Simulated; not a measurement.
# Collinear magnetic orders of VPt3

Does VPt3 prefer parallel or opposed moments?

Method: PBEsol; plane-wave spin-polarised DFT, collinear, default PAW files, self-consistent single point.

Most raw output is cut from this account.

In doubt: couplings from runs with rigid moments are approximate, which bears on exchange couplings and what follows from them.

## 1. The starting structure

The structure is tetragonal, space group I4/mmm (No. 139). The conventional cell has a = 3.861 Å, b = 3.861 Å, c = 7.824 Å, α = 90.00°, β = 90.00°, γ = 90.00°. Nearest to V lie 12 Pt at 2.73 to 2.75 Å. Pt has 4 V at 2.73 Å and 8 Pt at 2.75 Å nearest. Pt has 8 Pt at 2.73 to 2.75 Å and 4 V at 2.75 Å nearest. Farther neighbours are not listed.

## 2. Run 1 (ferro ++++)

A self-consistent run from these starting moments shows which magnetic state they lead to.

All moments start parallel, the simplest order.

input.yaml reads:

```yaml
crystal:
  lattice:
    - [-1.9305, 1.9305, 3.912]
    - [1.9305, -1.9305, 3.912]
    - [1.9305, 1.9305, -3.912]
  atoms:
    - { symbol: V, position: [0.0, 0.0, 0.0], spin: 1.5 }
    - { symbol: Pt, position: [0.5, 0.5, 0.0], spin: 0.6 }
    - { symbol: Pt, position: [0.75, 0.25, 0.5], spin: 0.6 }
    - { symbol: Pt, position: [0.25, 0.75, 0.5], spin: 0.6 }
magnetization:
  spin_polarized: true
kpoints:
  mp_grid: { grid: [12, 12, 12] }
hamiltonian:
  xc: pbesol
scf:
  occupations: { method: fermi_dirac, width: 0.1 }
  lower_state_search: "off"
checkpoint:
  write: ground.run
  compress: false
  write_wavefunctions: false
  write_every: 100000
```

On the command line:

```
> dft run input.yaml --threads 2 --pin off --max-ram 5120MiB --backend cpu --events-out ev --progress --plain --runs-dir out
```

Wall time 35 s (2 threads of Arm Neoverse V2, shared host); peak memory 0.72 GiB; 67 s of CPU time.

Site moment by atom:

```
atom  site moment (μB)
  V1             0.418
 Pt2            -0.023
 Pt3            -0.020
 Pt4            -0.020
```

The run ends ferromagnetic, with moments up to 0.418 μB; some typed moments fell under 0.15 μB.

## 3. Run 2 (antiferro q=(0,0,1/2) +−−++−+−)

Wavevectors q are in fractions of the reciprocal vectors of the first cell as typed.

Opposed moments come next; the k mesh has the same density, so that energies compare.

The cell is doubled to 8 atoms to hold this order.

input.yaml, the sections that differ from step 2:

```yaml
crystal:
  lattice:
    - [-1.9305, 1.9305, 3.912]
    - [1.9305, -1.9305, 3.912]
    - [3.861, 3.861, -7.824]
  atoms:
    - { symbol: V, position: [0.0, 0.0, 0.0], spin: 1.5 }
    - { symbol: V, position: [0.0, 0.0, 0.5], spin: -1.5 }
    - { symbol: Pt, position: [0.5, 0.5, 0.0], spin: -0.6 }
    - { symbol: Pt, position: [0.5, 0.5, 0.5], spin: 0.6 }
    - { symbol: Pt, position: [0.75, 0.25, 0.25], spin: 0.6 }
    - { symbol: Pt, position: [0.75, 0.25, 0.75], spin: -0.6 }
    - { symbol: Pt, position: [0.25, 0.75, 0.25], spin: 0.6 }
    - { symbol: Pt, position: [0.25, 0.75, 0.75], spin: -0.6 }
kpoints:
  mp_grid: { grid: [12, 12, 6] }
# magnetization, hamiltonian, scf, checkpoint: as in step 2
```

The job ended after 2.2 min (2 threads; peak memory 1.6 GiB; 4.1 min of CPU time).

Site moment by atom:

```
atom  site moment (μB)
  V1             0.576
  V2            -0.576
 Pt3             0.031
 Pt4            -0.031
 Pt5             0.000
 Pt6             0.000
 Pt7             0.000
 Pt8             0.000
```

The run ends antiferromagnetic, with moments up to 0.576 μB; some typed moments fell under 0.15 μB, 0.549 meV an atom below the first run in free energy.

## 4. Order 3, typed as antiferro q=(1/2,1/2,1/2) +−+−+−+−

The density is converged from the given moments; the state reached depends on that start.

This order needs a doubled cell of 8 atoms.

This run holds the same structure in another cell (a 4.770 → 9.541 Å, b 4.770 → 7.824 Å, c 9.541 → 3.861 Å, α 132.3 → 90.0°, β 132.3 → 66.1°, γ 69.8 → 34.9°).

input.yaml, the sections that differ from step 3:

```yaml
crystal:
  lattice:
    - [-3.861, 3.861, 7.824]
    - [0.0, 0.0, 7.824]
    - [0.0, 3.861, 0.0]
  atoms:
    - { symbol: V, position: [0.0, 0.0, 0.0], spin: 1.5 }
    - { symbol: V, position: [0.5, 0.0, 0.0], spin: -1.5 }
    - { symbol: Pt, position: [0.0, 0.5, 0.0], spin: 0.6 }
    - { symbol: Pt, position: [0.5, 0.5, 0.0], spin: -0.6 }
    - { symbol: Pt, position: [0.0, 0.25, 0.5], spin: 0.6 }
    - { symbol: Pt, position: [0.5, 0.25, 0.5], spin: -0.6 }
    - { symbol: Pt, position: [0.5, 0.75, 0.5], spin: 0.6 }
    - { symbol: Pt, position: [0.0, 0.75, 0.5], spin: -0.6 }
kpoints:
  mp_grid: { grid: [6, 12, 12] }
# magnetization, hamiltonian, scf, checkpoint: as in step 3
```

The job ended after 1.8 min (2 threads; peak memory 1.2 GiB; 3.4 min of CPU time).

Site moment by atom:

```
atom  site moment (μB)
  V1             0.414
  V2            -0.414
 Pt3             0.003
 Pt4            -0.003
 Pt5             0.000
 Pt6             0.000
 Pt7             0.000
 Pt8             0.000
```

The run ends antiferromagnetic, with moments up to 0.414 μB; some typed moments fell under 0.15 μB, 0.0536 meV an atom above the first run in free energy.

## 5. Run 4 (antiferro q=(1/2,1/2,1/2) +−−++−−+)

The cell is doubled to 8 atoms to hold this order.

input.yaml, the sections that differ from step 4:

```yaml
crystal:
  lattice:
    - [-3.861, 3.861, 7.824]
    - [0.0, 0.0, 7.824]
    - [0.0, 3.861, 0.0]
  atoms:
    - { symbol: V, position: [0.0, 0.0, 0.0], spin: 1.5 }
    - { symbol: V, position: [0.5, 0.0, 0.0], spin: -1.5 }
    - { symbol: Pt, position: [0.0, 0.5, 0.0], spin: -0.6 }
    - { symbol: Pt, position: [0.5, 0.5, 0.0], spin: 0.6 }
    - { symbol: Pt, position: [0.0, 0.25, 0.5], spin: 0.6 }
    - { symbol: Pt, position: [0.5, 0.25, 0.5], spin: -0.6 }
    - { symbol: Pt, position: [0.5, 0.75, 0.5], spin: -0.6 }
    - { symbol: Pt, position: [0.0, 0.75, 0.5], spin: 0.6 }
# magnetization, kpoints, hamiltonian, scf, checkpoint: as in step 4
```

Run time: 98 s. Hardware: 2 threads; peak memory 1.8 GiB.

The run ends antiferromagnetic, with moments up to 0.414 μB; some typed moments fell under 0.15 μB, 0.0536 meV an atom above the first run in free energy.

## 6. The states side by side

Lowest of the starts tried; no proof of the ground state; magnetic atoms are those with over 0.1 μB in the lowest state with moments; «order kept» is no where a typed moment turned over or fell under 0.15 μB. Ranking, by row:

```
                       typed order        final state  order kept  energy over the lowest (meV an atom)  energy (meV a magnetic atom)  largest moment (μB)  net moment (μB a cell)  atoms
    antiferro q=(0,0,1/2) +--++-+-  antiferromagnetic          no                                     0                             0                0.576                       0      8
                        ferro ++++      ferromagnetic          no                                 0.549                         2.197                0.418                   0.392      4
antiferro q=(1/2,1/2,1/2) +--++--+  antiferromagnetic          no                                 0.603                         2.412                0.414                       0      8
antiferro q=(1/2,1/2,1/2) +-+-+-+-  antiferromagnetic          no                                 0.603                         2.412                0.414                       0      8
```

## 7. Outcome

| Property | Result |
| --- | --- |
| lowest state found | antiferromagnetic (typed antiferro q=(0,0,1/2) +−−++−+−) |
| largest site moment in that state | 0.576 μB |
| net moment a cell in that state | 0 μB |
| next state | ferromagnetic, 2.20 meV a magnetic atom higher |

What this shows: Of the runs that finished, the antiferromagnetic state from the start «antiferro q=(0,0,1/2) +−−++−+−» lies lowest, with moments up to 0.576 μB, 2.2 meV a magnetic atom below the next, a ferromagnetic state. A coupling run on the lowest state with moments reads a negative rotation (-0.41 meV a cell at q = (0.25, 0.25, -0.50) of its cell, a point of a coarse mesh), so another order, collinear or not, may lie lower; for orders in the ranking the self-consistent energies outweigh this reading. These are free energies at a smearing of 0.1 eV; extrapolated to zero width the step to the next state is 4.59 meV a magnetic atom.

Caveats: Only free energies at a smearing of 0.1 eV are compared; with states at the Fermi level the differences shift at zero width. Only 3 distinct end states were reached, which is no proof of the ground state: further patterns and wavevectors are not in the ranking. The cell is a database entry; whether it is the phase that this substance takes at low temperature was not checked, so the results belong to this structure alone. The program's own search for lower states was off in the run that this rests on.

[Logs and program files are shortened in this print: banners, set-up blocks, solver, clock and traceback lines can be left out without a mark of their own.]

[Logs are printed without paths, hosts, clocks, repeated set-up lines and the standing remarks that a program may print on its own settings, such as how far it seeks lower states.]

[Hosts, paths, dates, database ids (printed as entryN), source tags and the programs' standing remarks are cut or masked in the printed files.]

[Where a cell is said to come from a database of computed structures, the database is the Materials Project.]
